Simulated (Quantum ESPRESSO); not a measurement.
# Near-edge structure at the Ti K edge of TiZnO3 (R-3)

Aim: the near-edge shape at the Ti K edge of TiZnO3 (R-3), and what the core hole does to it.

Method: X-ray absorption near-edge structure, plane-wave PAW LDA, one-electron final states by a Lanczos continued fraction, in Quantum ESPRESSO 7.5.

This is a report of a sequence of runs, with most program output left out.

## 1. Starting point

The structure is trigonal, space group R-3 (No. 148). Conventional cell: a = 5.129 Å, b = 5.129 Å, c = 14.084 Å, α = 90.00°, β = 90.00°, γ = 120.00°. Nearest to Zn lie 6 O at 2.05 to 2.26 Å. Nearest to Ti lie 6 O at 1.89 to 2.11 Å. O has 2 Ti at 1.89 to 2.11 Å and 2 Zn at 2.05 to 2.26 Å nearest. Farther neighbours and most contacts between anions are not listed.

## 2. Ground state of the crystal

The ground state comes first: it tells whether the system has a gap, which decides how the excited electron is treated.

Contents of scf.in:

```
&control
   calculation='scf', prefix='x', pseudo_dir='../pp', outdir='tmp', tprnfor=.true.
/
&system
   ibrav=0, nat=10, ntyp=4, nbnd=42
   ecutwfc=47, ecutrho=360
   occupations='smearing', smearing='mv', degauss=0.015
/
&electrons
   conv_thr=1.0e-07, electron_maxstep=120
   mixing_beta=0.5
/
ATOMIC_SPECIES
Zn 1.0 Zn.lda-dn-kjpaw.UPF
Ti3 1.0 Ti.lda-nx-kjpaw.UPF
Ti 1.0 Ti.lda-nx-kjpaw.UPF
O 1.0 O.lda-n-kjpaw.UPF
CELL_PARAMETERS angstrom
  2.56460013 1.48067258 4.69462364
  -2.56460013 1.48067258 4.69462364
  0.00000000 -2.96134515 4.69462364
ATOMIC_POSITIONS crystal
Zn   0.36067600 0.36067600 0.36067600
Zn   0.63932400 0.63932400 0.63932400
Ti3  0.14560200 0.14560200 0.14560200
Ti   0.85439800 0.85439800 0.85439800
O    0.77646000 0.43677200 0.05050000
O    0.43677200 0.05050000 0.77646000
O    0.05050000 0.77646000 0.43677200
O    0.56322800 0.94950000 0.22354000
O    0.22354000 0.56322800 0.94950000
O    0.94950000 0.22354000 0.56322800
K_POINTS automatic
6 6 6 0 0 0
```

Contents of Zn.lda-dn-kjpaw.ld1.in:

```
&input
   title='Zn', zed=30., rel=1, iswitch=3, dft='PZ',
   config='[Ar] 4s2 4p0.3 3d9.7'
/
&inputp
   file_pseudopw='Zn.lda-dn-kjpaw.UPF', author='',
   lpaw=.true.,
   pseudotype=3,
   lloc=-1,
   rcloc=1.9,
   which_augfun='PSQ',
   rmatch_augfun_nc=.true.,
   nlcc=.true.,
   new_core_ps=.true.,
   rcore=1.0,
   tm=.true.,
   lgipaw_reconstruction=.true., use_paw_as_gipaw=.true.
/
6
4S  1  0  2.00  0.00  1.20  2.20  0.0
4S  1  0  0.00  6.10  1.20  2.20  0.0
4P  2  1  0.30  0.00  1.20  2.20  0.0
4P  2  1  0.00  6.30  1.20  2.20  0.0
3D  3  2  9.70  0.00  1.20  1.70  0.0
3D  3  2  0.00 -0.80  1.20  1.70  0.0
```

Contents of Ti.lda-nx-kjpaw.ld1.in:

```
&input
   title='Ti', zed=22., rel=1, iswitch=3, dft='PZ',
   config='[Ar] 4s2 4p0 3d2'
/
&inputp
   file_pseudopw='Ti.lda-nx-kjpaw.UPF', author='',
   lpaw=.true.,
   pseudotype=3,
   lloc=-1,
   rcloc=2.55,
   which_augfun='PSQ',
   rmatch_augfun_nc=.true.,
   nlcc=.true.,
   new_core_ps=.true.,
   rcore=1.3,
   tm=.true.,
   lgipaw_reconstruction=.true., use_paw_as_gipaw=.true.
/
6
4S  1  0  2.00  0.00  2.00  2.75  0.0
4S  1  0  0.00  3.00  2.00  2.75  0.0
4P  2  1  0.00  0.00  2.00  2.75  0.0
4P  2  1  0.00  3.00  2.00  2.75  0.0
3D  3  2  2.00  0.00  1.20  2.30  0.0
3D  3  2  0.00  0.30  1.20  2.30  0.0
```

Contents of O.lda-n-kjpaw.ld1.in:

```
&input
   title='O', zed=8., rel=1, iswitch=3, dft='PZ',
   config='[He] 2s2 2p4'
/
&inputp
   file_pseudopw='O.lda-n-kjpaw.UPF', author='',
   lpaw=.true.,
   pseudotype=3,
   lloc=-1,
   rcloc=1.1,
   which_augfun='PSQ',
   rmatch_augfun_nc=.true.,
   nlcc=.true.,
   new_core_ps=.true.,
   rcore=0.7,
   tm=.true.,
   lgipaw_reconstruction=.true., use_paw_as_gipaw=.true.
/
4
2S  1  0  2.00  0.00  1.00  1.30  0.0
2S  1  0  0.00  1.00  1.00  1.30  0.0
2P  2  1  4.00  0.00  0.90  1.35  0.0
2P  2  1  0.00  0.05  0.90  1.35  0.0
```

Run with:

```console
$ OMP_NUM_THREADS=1 mpirun --oversubscribe --bind-to none -np 4 pw.x -nk 4 -in scf.in > scf.out
```

Run time: 29 s. Hardware: 4 MPI ranks of AMD EPYC 9R45, shared host; peak memory 0.21 GiB.

Absorbing atoms carry a label of their own (element plus a letter or digit), as the spectrum program needs them as separate species.

The mesh shows a gap of 2.94 eV, so the hole is first treated in a charged cell, without the excited electron.

## 3. Spectrum without a core hole, Ti atom 3

Without a hole the spectrum is the empty density of states of the right symmetry on the absorber, weighted by matrix elements. It needs only the small cell and serves as the baseline.

The absorber has 3 O at 1.89 Å and 3 O at 2.11 Å (distorted octahedral, site symmetry 3).

Contents of xspectra.in:

```
&input_xspectra
   calculation='xanes_dipole', edge='K'
   prefix='x', outdir='tmp', xiabs=2, xe0=7.5687
   xonly_plot=.false., x_save_file='xanes.sav'
   xniter=3000, xcheck_conv=20, xerror=0.005
   xcoordcrys=.false., xepsilon(1)=1, xepsilon(2)=0, xepsilon(3)=0
/
&plot
   xnepoint=413, xemin=-10, xemax=45, terminator=.true., cut_occ_states=.true.
   xgamma=0.4
/
&pseudos
   filecore='../Ti.wfc'
/
&cut_occ
   cut_desmooth=0.1, cut_stepl=0.05, cut_stepu=0.05, cut_ierror=1e-5
/
4 4 4 0 0 0
```

Run with:

```console
$ OMP_NUM_THREADS=1 mpirun --oversubscribe --bind-to none -np 4 xspectra.x -nk 4 -in xspectra.in > xspectra.out
```

The job ended after 29 s (4 MPI ranks; peak memory 0.15 GiB).

The Ti K spectrum, Ti atom 3, no core hole (energy from the lowest empty level; intensity scaled to a mean of 1 over the first 20 eV; the points at xe0, where the cut of filled states can leave a spike, are interpolated; polarised curves are means over the symmetry-equivalent atoms):

| E (eV) | isotropic | ε ⊥ c | ε ∥ c |
| --- | --- | --- | --- |
| -2.00 | 0.02 | 0.02 | 0.02 |
| -1.25 | 0.03 | 0.03 | 0.03 |
| -0.50 | 0.05 | 0.05 | 0.04 |
| 0.25 | 0.13 | 0.15 | 0.09 |
| 1.00 | 0.18 | 0.20 | 0.15 |
| 1.75 | 0.12 | 0.14 | 0.09 |
| 2.50 | 0.29 | 0.35 | 0.16 |
| 3.25 | 0.43 | 0.58 | 0.14 |
| 4.00 | 0.27 | 0.35 | 0.11 |
| 4.75 | 0.26 | 0.32 | 0.14 |
| 5.50 | 0.15 | 0.17 | 0.12 |
| 6.25 | 0.23 | 0.24 | 0.22 |
| 7.00 | 0.30 | 0.27 | 0.37 |
| 7.75 | 0.40 | 0.35 | 0.51 |
| 8.50 | 0.41 | 0.31 | 0.61 |
| 9.25 | 0.38 | 0.28 | 0.56 |
| 10.00 | 0.52 | 0.40 | 0.75 |
| 10.75 | 0.54 | 0.50 | 0.60 |
| 11.50 | 1.05 | 1.04 | 1.06 |
| 12.25 | 1.38 | 1.31 | 1.54 |
| 13.00 | 1.85 | 1.57 | 2.43 |
| 13.75 | 1.55 | 1.12 | 2.41 |
| 14.50 | 1.52 | 1.02 | 2.54 |
| 15.25 | 1.37 | 0.96 | 2.18 |
| 16.00 | 1.55 | 1.13 | 2.37 |
| 16.75 | 1.77 | 1.41 | 2.50 |
| 17.50 | 2.06 | 2.08 | 2.03 |
| 18.25 | 3.39 | 3.85 | 2.47 |
| 19.00 | 2.90 | 3.45 | 1.81 |
| 19.75 | 2.20 | 2.60 | 1.40 |
| 20.50 | 2.07 | 2.27 | 1.66 |
| 21.25 | 1.88 | 1.91 | 1.83 |
| 22.00 | 1.78 | 1.96 | 1.41 |
| 22.75 | 1.52 | 1.67 | 1.22 |
| 23.50 | 1.61 | 1.44 | 1.96 |
| 24.25 | 1.44 | 1.30 | 1.73 |
| 25.00 | 1.17 | 1.18 | 1.17 |
| 25.75 | 1.08 | 1.02 | 1.21 |
| 26.50 | 1.28 | 1.06 | 1.72 |
| 27.25 | 1.38 | 1.10 | 1.96 |
| 28.00 | 1.38 | 1.37 | 1.41 |
| 28.75 | 1.46 | 1.37 | 1.63 |
| 29.50 | 1.42 | 1.51 | 1.24 |
| 30.25 | 1.73 | 2.02 | 1.15 |
| 31.00 | 1.52 | 1.75 | 1.06 |
| 31.75 | 1.66 | 1.97 | 1.05 |

Main maxima below 30 eV (height): 3.1 eV (0.45), 13.1 eV (1.89), 18.4 eV (3.49), 22.2 eV (1.82), 23.5 eV (1.61), 27.0 eV (1.40) and 28.4 eV (1.56). A K edge sees empty p states. The weak features of the first eV are p character mixed into the empty d bands; the main 4p edge lies above them.

## 4. Another broadening

The final state's lifetime shortens with energy, so measured features broaden above the edge; the saved Lanczos coefficients are redrawn with a width that grows.

Contents of xspectra_plot.in:

```
&input_xspectra
   calculation='xanes_dipole', edge='K'
   prefix='x', outdir='tmp', xiabs=2, xe0=7.5687
   xonly_plot=.true., x_save_file='xanes.sav'
   xniter=3000, xcheck_conv=20, xerror=0.005
   xcoordcrys=.false., xepsilon(1)=1, xepsilon(2)=0, xepsilon(3)=0
/
&plot
   xnepoint=413, xemin=-10, xemax=45, terminator=.true., cut_occ_states=.true.
   gamma_mode='variable', gamma_energy(1)=4, gamma_energy(2)=25, gamma_value(1)=0.47, gamma_value(2)=4
/
&pseudos
   filecore='../Ti.wfc'
/
&cut_occ
   cut_desmooth=0.1, cut_stepl=0.05, cut_stepu=0.05, cut_ierror=1e-5
/
4 4 4 0 0 0
```

Run with:

```console
$ OMP_NUM_THREADS=1 xspectra.x -in xspectra_plot.in > xspectra_plot.out
```

Elapsed: 2.3 s, on 1 MPI rank; peak memory 0.05 GiB.

With a Lorentzian half width 0.47 eV up to 4 eV, rising linearly to 4 eV at 25 eV (counted from xe0, 1.5 eV below the zero used here), the maxima are 0.9 eV (0.21), 3.1 eV (0.46) and 18.6 eV (2.04).

## 5. Cell without a hole, the energy reference

The photon energy needs a difference of total energies, so the cell and mesh of the coming hole run are first run without a hole.

Contents of scf.in:

```
&control
   calculation='scf', prefix='x', pseudo_dir='../pp', outdir='tmp', tprnfor=.true.
/
&system
   ibrav=0, nat=10, ntyp=3, nbnd=38
   ecutwfc=47, ecutrho=360
   occupations='fixed'
/
&electrons
   conv_thr=1.0e-07, electron_maxstep=120
   mixing_beta=0.5
/
ATOMIC_SPECIES
Zn 1.0 Zn.lda-dn-kjpaw.UPF
Ti 1.0 Ti.lda-nx-kjpaw.UPF
O 1.0 O.lda-n-kjpaw.UPF
CELL_PARAMETERS angstrom
  -5.12920026 0.00000000 0.00000000
  2.56460013 -4.44201773 0.00000000
  2.56460013 1.48067258 4.69462364
ATOMIC_POSITIONS crystal
Zn   0.72135200 0.36067600 0.08202800
Zn   0.27864800 0.63932400 0.91797200
Ti   0.29120400 0.14560200 0.43680600
Ti   0.70879600 0.85439800 0.56319400
O    0.48727200 0.05050000 0.26373200
O    0.82696000 0.77646000 0.26373200
O    0.21323200 0.43677200 0.26373200
O    0.17304000 0.22354000 0.73626800
O    0.51272800 0.94950000 0.73626800
O    0.78676800 0.56322800 0.73626800
K_POINTS automatic
5 5 5 0 0 0
```

Run with:

```console
$ OMP_NUM_THREADS=1 mpirun --oversubscribe --bind-to none -np 4 pw.x -nk 4 -in scf.in > scf.out
```

It took 31 s on 4 MPI ranks; peak memory 0.19 GiB; 2 min of CPU time.

Reference energy: -156194.916 eV with the cores included.

## 6. The atom with a core hole

The frozen core must hold the hole, so the absorber gets a data set of its own.

Contents of Ti.lda-nx-kjpaw-1sch.ld1.in:

```
&input
   title='Ti', zed=22., rel=1, iswitch=3, dft='PZ',
   config='1s1 2s2 2p6 3s2 3p6 4s2 4p0 3d3'
/
&inputp
   file_pseudopw='Ti.lda-nx-kjpaw-1sch.UPF', author='',
   lpaw=.true.,
   pseudotype=3,
   lloc=-1,
   rcloc=2.55,
   which_augfun='PSQ',
   rmatch_augfun_nc=.true.,
   nlcc=.true.,
   new_core_ps=.true.,
   rcore=1.3,
   tm=.true.,
   zval=5,
   lgipaw_reconstruction=.true., use_paw_as_gipaw=.true.
/
6
4S  1  0  2.00  0.00  2.00  2.75  0.0
4S  1  0  0.00  3.00  2.00  2.75  0.0
4P  2  1  0.00  0.00  2.00  2.75  0.0
4P  2  1  0.00  3.00  2.00  2.75  0.0
3D  3  2  3.00  0.00  1.20  2.30  0.0
3D  3  2  0.00  0.30  1.20  2.30  0.0
```

Run with:

```console
$ ld1.x < Ti.lda-nx-kjpaw-1sch.ld1.in > Ti.lda-nx-kjpaw-1sch.ld1.out
```

The job ended after 0.82 s (1 MPI rank; peak memory 0.13 GiB).

Removing the core electron and adding it to the valence shell costs the free atom 4972.0 eV.

## 7. Cell with FCH, Ti atom 3

The holes are 5.1 Å apart. The excited electron is left out and a uniform background balances the charge.

scf.in: that of step 5 with these lines changed.

```diff
@@ -4,5 +4,6 @@
 &system
-   ibrav=0, nat=10, ntyp=3, nbnd=38
+   ibrav=0, nat=10, ntyp=4, nbnd=38
    ecutwfc=47, ecutrho=360
    occupations='fixed'
+   tot_charge=1
 /
@@ -14,2 +15,3 @@
 Zn 1.0 Zn.lda-dn-kjpaw.UPF
+Ti0 1.0 Ti.lda-nx-kjpaw-1sch.UPF
 Ti 1.0 Ti.lda-nx-kjpaw.UPF
@@ -23,3 +25,3 @@
 Zn   0.27864800 0.63932400 0.91797200
-Ti   0.29120400 0.14560200 0.43680600
+Ti0  0.29120400 0.14560200 0.43680600
 Ti   0.70879600 0.85439800 0.56319400
```

Run with:

```console
$ OMP_NUM_THREADS=1 mpirun --oversubscribe --bind-to none -np 4 pw.x -nk 4 -in scf.in > scf.out
```

Elapsed: 30 s, on 4 MPI ranks; peak memory 0.2 GiB; 2 min of CPU time.

Energy with the hole: -151229.996 eV, cores included.

## 8. Spectrum with FCH, Ti atom 3

The Lanczos recursion gives the spectrum without computing empty bands; each polarisation needs a run of its own on the full k mesh. xe0 is set between filled and empty states, and states below it are cut. The file of filecore holds the core orbital, taken from the hole-free data set.

xspectra.in: that of step 3 with these lines changed.

```diff
@@ -2,3 +2,3 @@
    calculation='xanes_dipole', edge='K'
-   prefix='x', outdir='tmp', xiabs=2, xe0=7.5687
+   prefix='x', outdir='tmp', xiabs=2, xe0=6.7008
    xonly_plot=.false., x_save_file='xanes.sav'
@@ -17,2 +17,2 @@
 /
-4 4 4 0 0 0
+5 5 5 0 0 0
```

xspectra_1.in, as its differences from xspectra.in of step 8:

```diff
@@ -5,3 +5,3 @@
    xniter=3000, xcheck_conv=20, xerror=0.005
-   xcoordcrys=.false., xepsilon(1)=1, xepsilon(2)=0, xepsilon(3)=0
+   xcoordcrys=.false., xepsilon(1)=0, xepsilon(2)=0, xepsilon(3)=1
 /
```

Run with:

```console
$ OMP_NUM_THREADS=1 mpirun --oversubscribe --bind-to none -np 4 xspectra.x -nk 4 -in xspectra.in > xspectra.out
```

Wall time 55 s (4 MPI ranks); peak memory 0.15 GiB; 3.6 min of CPU time.

The Ti K spectrum, Ti atom 3, full core hole (charged cell) (energy from the lowest empty level; intensity scaled to a mean of 1 over the first 20 eV; the points at xe0, where the cut of filled states can leave a spike, are interpolated; polarised curves are means over the symmetry-equivalent atoms):

| E (eV) | isotropic | ε ⊥ c | ε ∥ c |
| --- | --- | --- | --- |
| -2.0 | 0.02 | 0.02 | 0.02 |
| -1.5 | 0.03 | 0.03 | 0.03 |
| -1.0 | 0.04 | 0.04 | 0.04 |
| -0.5 | 0.05 | 0.05 | 0.05 |
| 0.0 | 0.10 | 0.09 | 0.13 |
| 0.5 | 0.12 | 0.10 | 0.14 |
| 1.0 | 0.09 | 0.11 | 0.07 |
| 1.5 | 0.15 | 0.20 | 0.05 |
| 2.0 | 0.32 | 0.45 | 0.07 |
| 2.5 | 0.34 | 0.47 | 0.07 |
| 3.0 | 0.21 | 0.29 | 0.06 |
| 3.5 | 0.13 | 0.15 | 0.08 |
| 4.0 | 0.15 | 0.16 | 0.15 |
| 4.5 | 0.16 | 0.16 | 0.17 |
| 5.0 | 0.15 | 0.16 | 0.12 |
| 5.5 | 0.20 | 0.24 | 0.12 |
| 6.0 | 0.25 | 0.30 | 0.15 |
| 6.5 | 0.16 | 0.18 | 0.13 |
| 7.0 | 0.14 | 0.14 | 0.13 |
| 7.5 | 0.19 | 0.20 | 0.18 |
| 8.0 | 0.29 | 0.28 | 0.30 |
| 8.5 | 0.37 | 0.33 | 0.45 |
| 9.0 | 0.40 | 0.34 | 0.53 |
| 9.5 | 0.49 | 0.41 | 0.65 |
| 10.0 | 0.51 | 0.38 | 0.78 |
| 10.5 | 0.49 | 0.35 | 0.77 |
| 11.0 | 0.55 | 0.42 | 0.82 |
| 11.5 | 0.71 | 0.56 | 1.02 |
| 12.0 | 0.70 | 0.59 | 0.92 |
| 12.5 | 0.94 | 0.88 | 1.08 |
| 13.0 | 1.55 | 1.45 | 1.75 |
| 13.5 | 1.97 | 1.90 | 2.12 |
| 14.0 | 2.00 | 1.83 | 2.34 |
| 14.5 | 2.26 | 1.98 | 2.84 |
| 15.0 | 2.11 | 1.72 | 2.88 |
| 15.5 | 1.82 | 1.34 | 2.78 |
| 16.0 | 1.81 | 1.29 | 2.85 |
| 16.5 | 1.65 | 1.19 | 2.57 |
| 17.0 | 1.64 | 1.22 | 2.48 |
| 17.5 | 1.96 | 1.48 | 2.91 |
| 18.0 | 2.15 | 1.82 | 2.80 |
| 18.5 | 2.32 | 2.30 | 2.37 |
| 19.0 | 2.82 | 3.14 | 2.18 |
| 19.5 | 3.73 | 4.51 | 2.17 |
| 20.0 | 3.96 | 4.93 | 2.03 |
| 20.5 | 2.84 | 3.31 | 1.90 |
| 21.0 | 2.35 | 2.65 | 1.74 |
| 21.5 | 2.05 | 2.24 | 1.67 |
| 22.0 | 1.83 | 1.98 | 1.55 |
| 22.5 | 1.82 | 1.92 | 1.63 |
| 23.0 | 1.88 | 1.95 | 1.73 |
| 23.5 | 1.90 | 2.06 | 1.59 |
| 24.0 | 1.61 | 1.65 | 1.54 |
| 24.5 | 1.53 | 1.45 | 1.68 |
| 25.0 | 1.58 | 1.35 | 2.04 |
| 25.5 | 1.44 | 1.28 | 1.76 |
| 26.0 | 1.29 | 1.27 | 1.33 |
| 26.5 | 1.19 | 1.20 | 1.16 |
| 27.0 | 1.12 | 1.06 | 1.24 |
| 27.5 | 1.18 | 1.01 | 1.51 |
| 28.0 | 1.28 | 1.05 | 1.75 |
| 28.5 | 1.52 | 1.24 | 2.07 |
| 29.0 | 1.58 | 1.44 | 1.86 |
| 29.5 | 1.50 | 1.48 | 1.53 |
| 30.0 | 1.45 | 1.48 | 1.40 |
| 30.5 | 1.51 | 1.55 | 1.43 |
| 31.0 | 1.74 | 1.88 | 1.44 |
| 31.5 | 1.87 | 2.12 | 1.38 |
| 32.0 | 1.72 | 2.02 | 1.12 |

Main maxima below 30 eV (height): 2.2 eV (0.35), 5.9 eV (0.26), 14.6 eV (2.28), 19.8 eV (4.08), 23.4 eV (1.91) and 28.9 eV (1.60). A K edge sees empty p states. The first eV above the zero hold little dipole weight, as the lowest empty bands are of d character; the main edge, of 4p character, rises through 0.6 near 11 eV above the zero.

The hole costs E(hole) − E(ground) = 4964.92 eV, and the lowest empty level of the hole cell lies at 7.48 eV, which puts the zero at 4972.40 eV. One term is added: -22.68 eV, since the hole is spin-paired here and a spin-polarised one costs that much less in the free atom (computed apart). The photon energy is then 4949.72 eV. The tabulated edge of the element is 4966 eV. The functional and the charged cell's background leave an error in such absolute values: in the free atom LDA prices this hole 13.2 eV below PBE (computed apart), and PBE is itself good to a few eV.

## 9. Another broadening

xspectra_plot.in: that of step 4 with these lines changed.

```diff
@@ -2,3 +2,3 @@
    calculation='xanes_dipole', edge='K'
-   prefix='x', outdir='tmp', xiabs=2, xe0=7.5687
+   prefix='x', outdir='tmp', xiabs=2, xe0=6.7008
    xonly_plot=.true., x_save_file='xanes.sav'
@@ -17,2 +17,2 @@
 /
-4 4 4 0 0 0
+5 5 5 0 0 0
```

Run with:

```console
$ OMP_NUM_THREADS=1 xspectra.x -in xspectra_plot.in > xspectra_plot.out
```

Run time: 3.5 s. Hardware: 1 MPI rank; peak memory 0.05 GiB.

With a Lorentzian half width 0.47 eV up to 4 eV, rising linearly to 4 eV at 25 eV (counted from xe0, 0.8 eV below the zero used here), the maxima are 2.3 eV (0.38) and 19.4 eV (2.24).

## 10. Spectrum with FCH, other settings, Ti atom 3

This attempt departs from the first core-hole run: cut_occ_states from yes to no.

xspectra.in: that of step 8 with these lines changed.

```diff
@@ -8,3 +8,3 @@
 &plot
-   xnepoint=413, xemin=-10, xemax=45, terminator=.true., cut_occ_states=.true.
+   xnepoint=413, xemin=-10, xemax=45, terminator=.true., cut_occ_states=.false.
    xgamma=0.4
```

Run with:

```console
$ OMP_NUM_THREADS=1 mpirun --oversubscribe --bind-to none -np 4 xspectra.x -nk 4 -in xspectra.in > xspectra.out
```

The job ended after 53 s (4 MPI ranks; peak memory 0.15 GiB).

The run finished. A setting was moved off its sound value on purpose, so it serves as a test and not as the result.

The fault put into the input: transitions to filled states aren't cut.

The scaled spectrum changes by 2 % r.m.s. The highest intensity below 24 eV stays at 19.8 eV.

| E (eV) | first run | this run |
| --- | --- | --- |
| -2.0 | 0.02 | 0.62 |
| -0.5 | 0.05 | 0.13 |
| 1.0 | 0.09 | 0.12 |
| 2.5 | 0.34 | 0.35 |
| 4.0 | 0.15 | 0.16 |
| 5.5 | 0.20 | 0.20 |
| 7.0 | 0.14 | 0.14 |
| 8.5 | 0.37 | 0.37 |
| 10.0 | 0.51 | 0.51 |
| 11.5 | 0.71 | 0.71 |
| 13.0 | 1.55 | 1.54 |
| 14.5 | 2.26 | 2.25 |
| 16.0 | 1.81 | 1.80 |
| 17.5 | 1.96 | 1.94 |
| 19.0 | 2.82 | 2.80 |
| 20.5 | 2.84 | 2.82 |
| 22.0 | 1.83 | 1.82 |
| 23.5 | 1.90 | 1.89 |
| 25.0 | 1.58 | 1.57 |
| 26.5 | 1.19 | 1.18 |
| 28.0 | 1.28 | 1.28 |
| 29.5 | 1.50 | 1.49 |
| 31.0 | 1.74 | 1.72 |

## 11. Cell with XCH, Ti atom 3

The holes are 5.1 Å apart. The excited electron is kept in the cell, where it fills the lowest empty states and screens the hole.

Changed against the first core-hole run: core hole to XCH.

scf.in: that of step 7 with these lines changed.

```diff
@@ -4,6 +4,5 @@
 &system
-   ibrav=0, nat=10, ntyp=4, nbnd=38
+   ibrav=0, nat=10, ntyp=4, nbnd=43
    ecutwfc=47, ecutrho=360
-   occupations='fixed'
-   tot_charge=1
+   occupations='smearing', smearing='gaussian', degauss=0.003
 /
```

Run with:

```console
$ OMP_NUM_THREADS=1 mpirun --oversubscribe --bind-to none -np 4 pw.x -nk 4 -in scf.in > scf.out
```

Wall time 24 s (4 MPI ranks); peak memory 0.2 GiB; 94 s of CPU time.

Energy with the hole: -151222.045 eV, cores included.

## 12. Excitation energy, Ti atom 3

With the excited electron kept in the cell the system stays neutral, and the energy difference is an excitation energy by itself. In a small cell that electron takes up a good share of the lowest empty band, or all of one, which shifts the value from the true onset.

The total-energy difference is 4972.87 eV. With the free-atom term of -22.68 eV for this edge, the photon energy is 4950.19 eV.

## 13. Reference energy of the cell

The cutoff changes for the next run, so it gets a reference energy of its own.

scf.in: that of step 11 with these lines changed.

```diff
@@ -4,5 +4,5 @@
 &system
-   ibrav=0, nat=10, ntyp=4, nbnd=43
-   ecutwfc=47, ecutrho=360
-   occupations='smearing', smearing='gaussian', degauss=0.003
+   ibrav=0, nat=10, ntyp=3, nbnd=38
+   ecutwfc=35, ecutrho=250
+   occupations='fixed'
 /
@@ -14,3 +14,2 @@
 Zn 1.0 Zn.lda-dn-kjpaw.UPF
-Ti0 1.0 Ti.lda-nx-kjpaw-1sch.UPF
 Ti 1.0 Ti.lda-nx-kjpaw.UPF
@@ -24,3 +23,3 @@
 Zn   0.27864800 0.63932400 0.91797200
-Ti0  0.29120400 0.14560200 0.43680600
+Ti   0.29120400 0.14560200 0.43680600
 Ti   0.70879600 0.85439800 0.56319400
```

It took 16 s on 4 MPI ranks; peak memory 0.13 GiB.

(Continued in part 2 of 2.)

[Logs are printed without paths, hosts, clocks, repeated set-up lines and the standing remarks that a program may print on its own settings, such as how far it seeks lower states.]

[Hosts, paths, dates, database ids (printed as entryN), source tags and the programs' standing remarks are cut or masked in the printed files.]

[Lists of maxima count a maximum above −3 eV only where it reaches 4 % of the highest in the window and stands out from its surroundings by 2 % of it (1.5 % where it reaches 55 %); shoulders and weaker maxima are passed over, and of the rest the first, up to two pre-edge ones and the few strongest are named.]
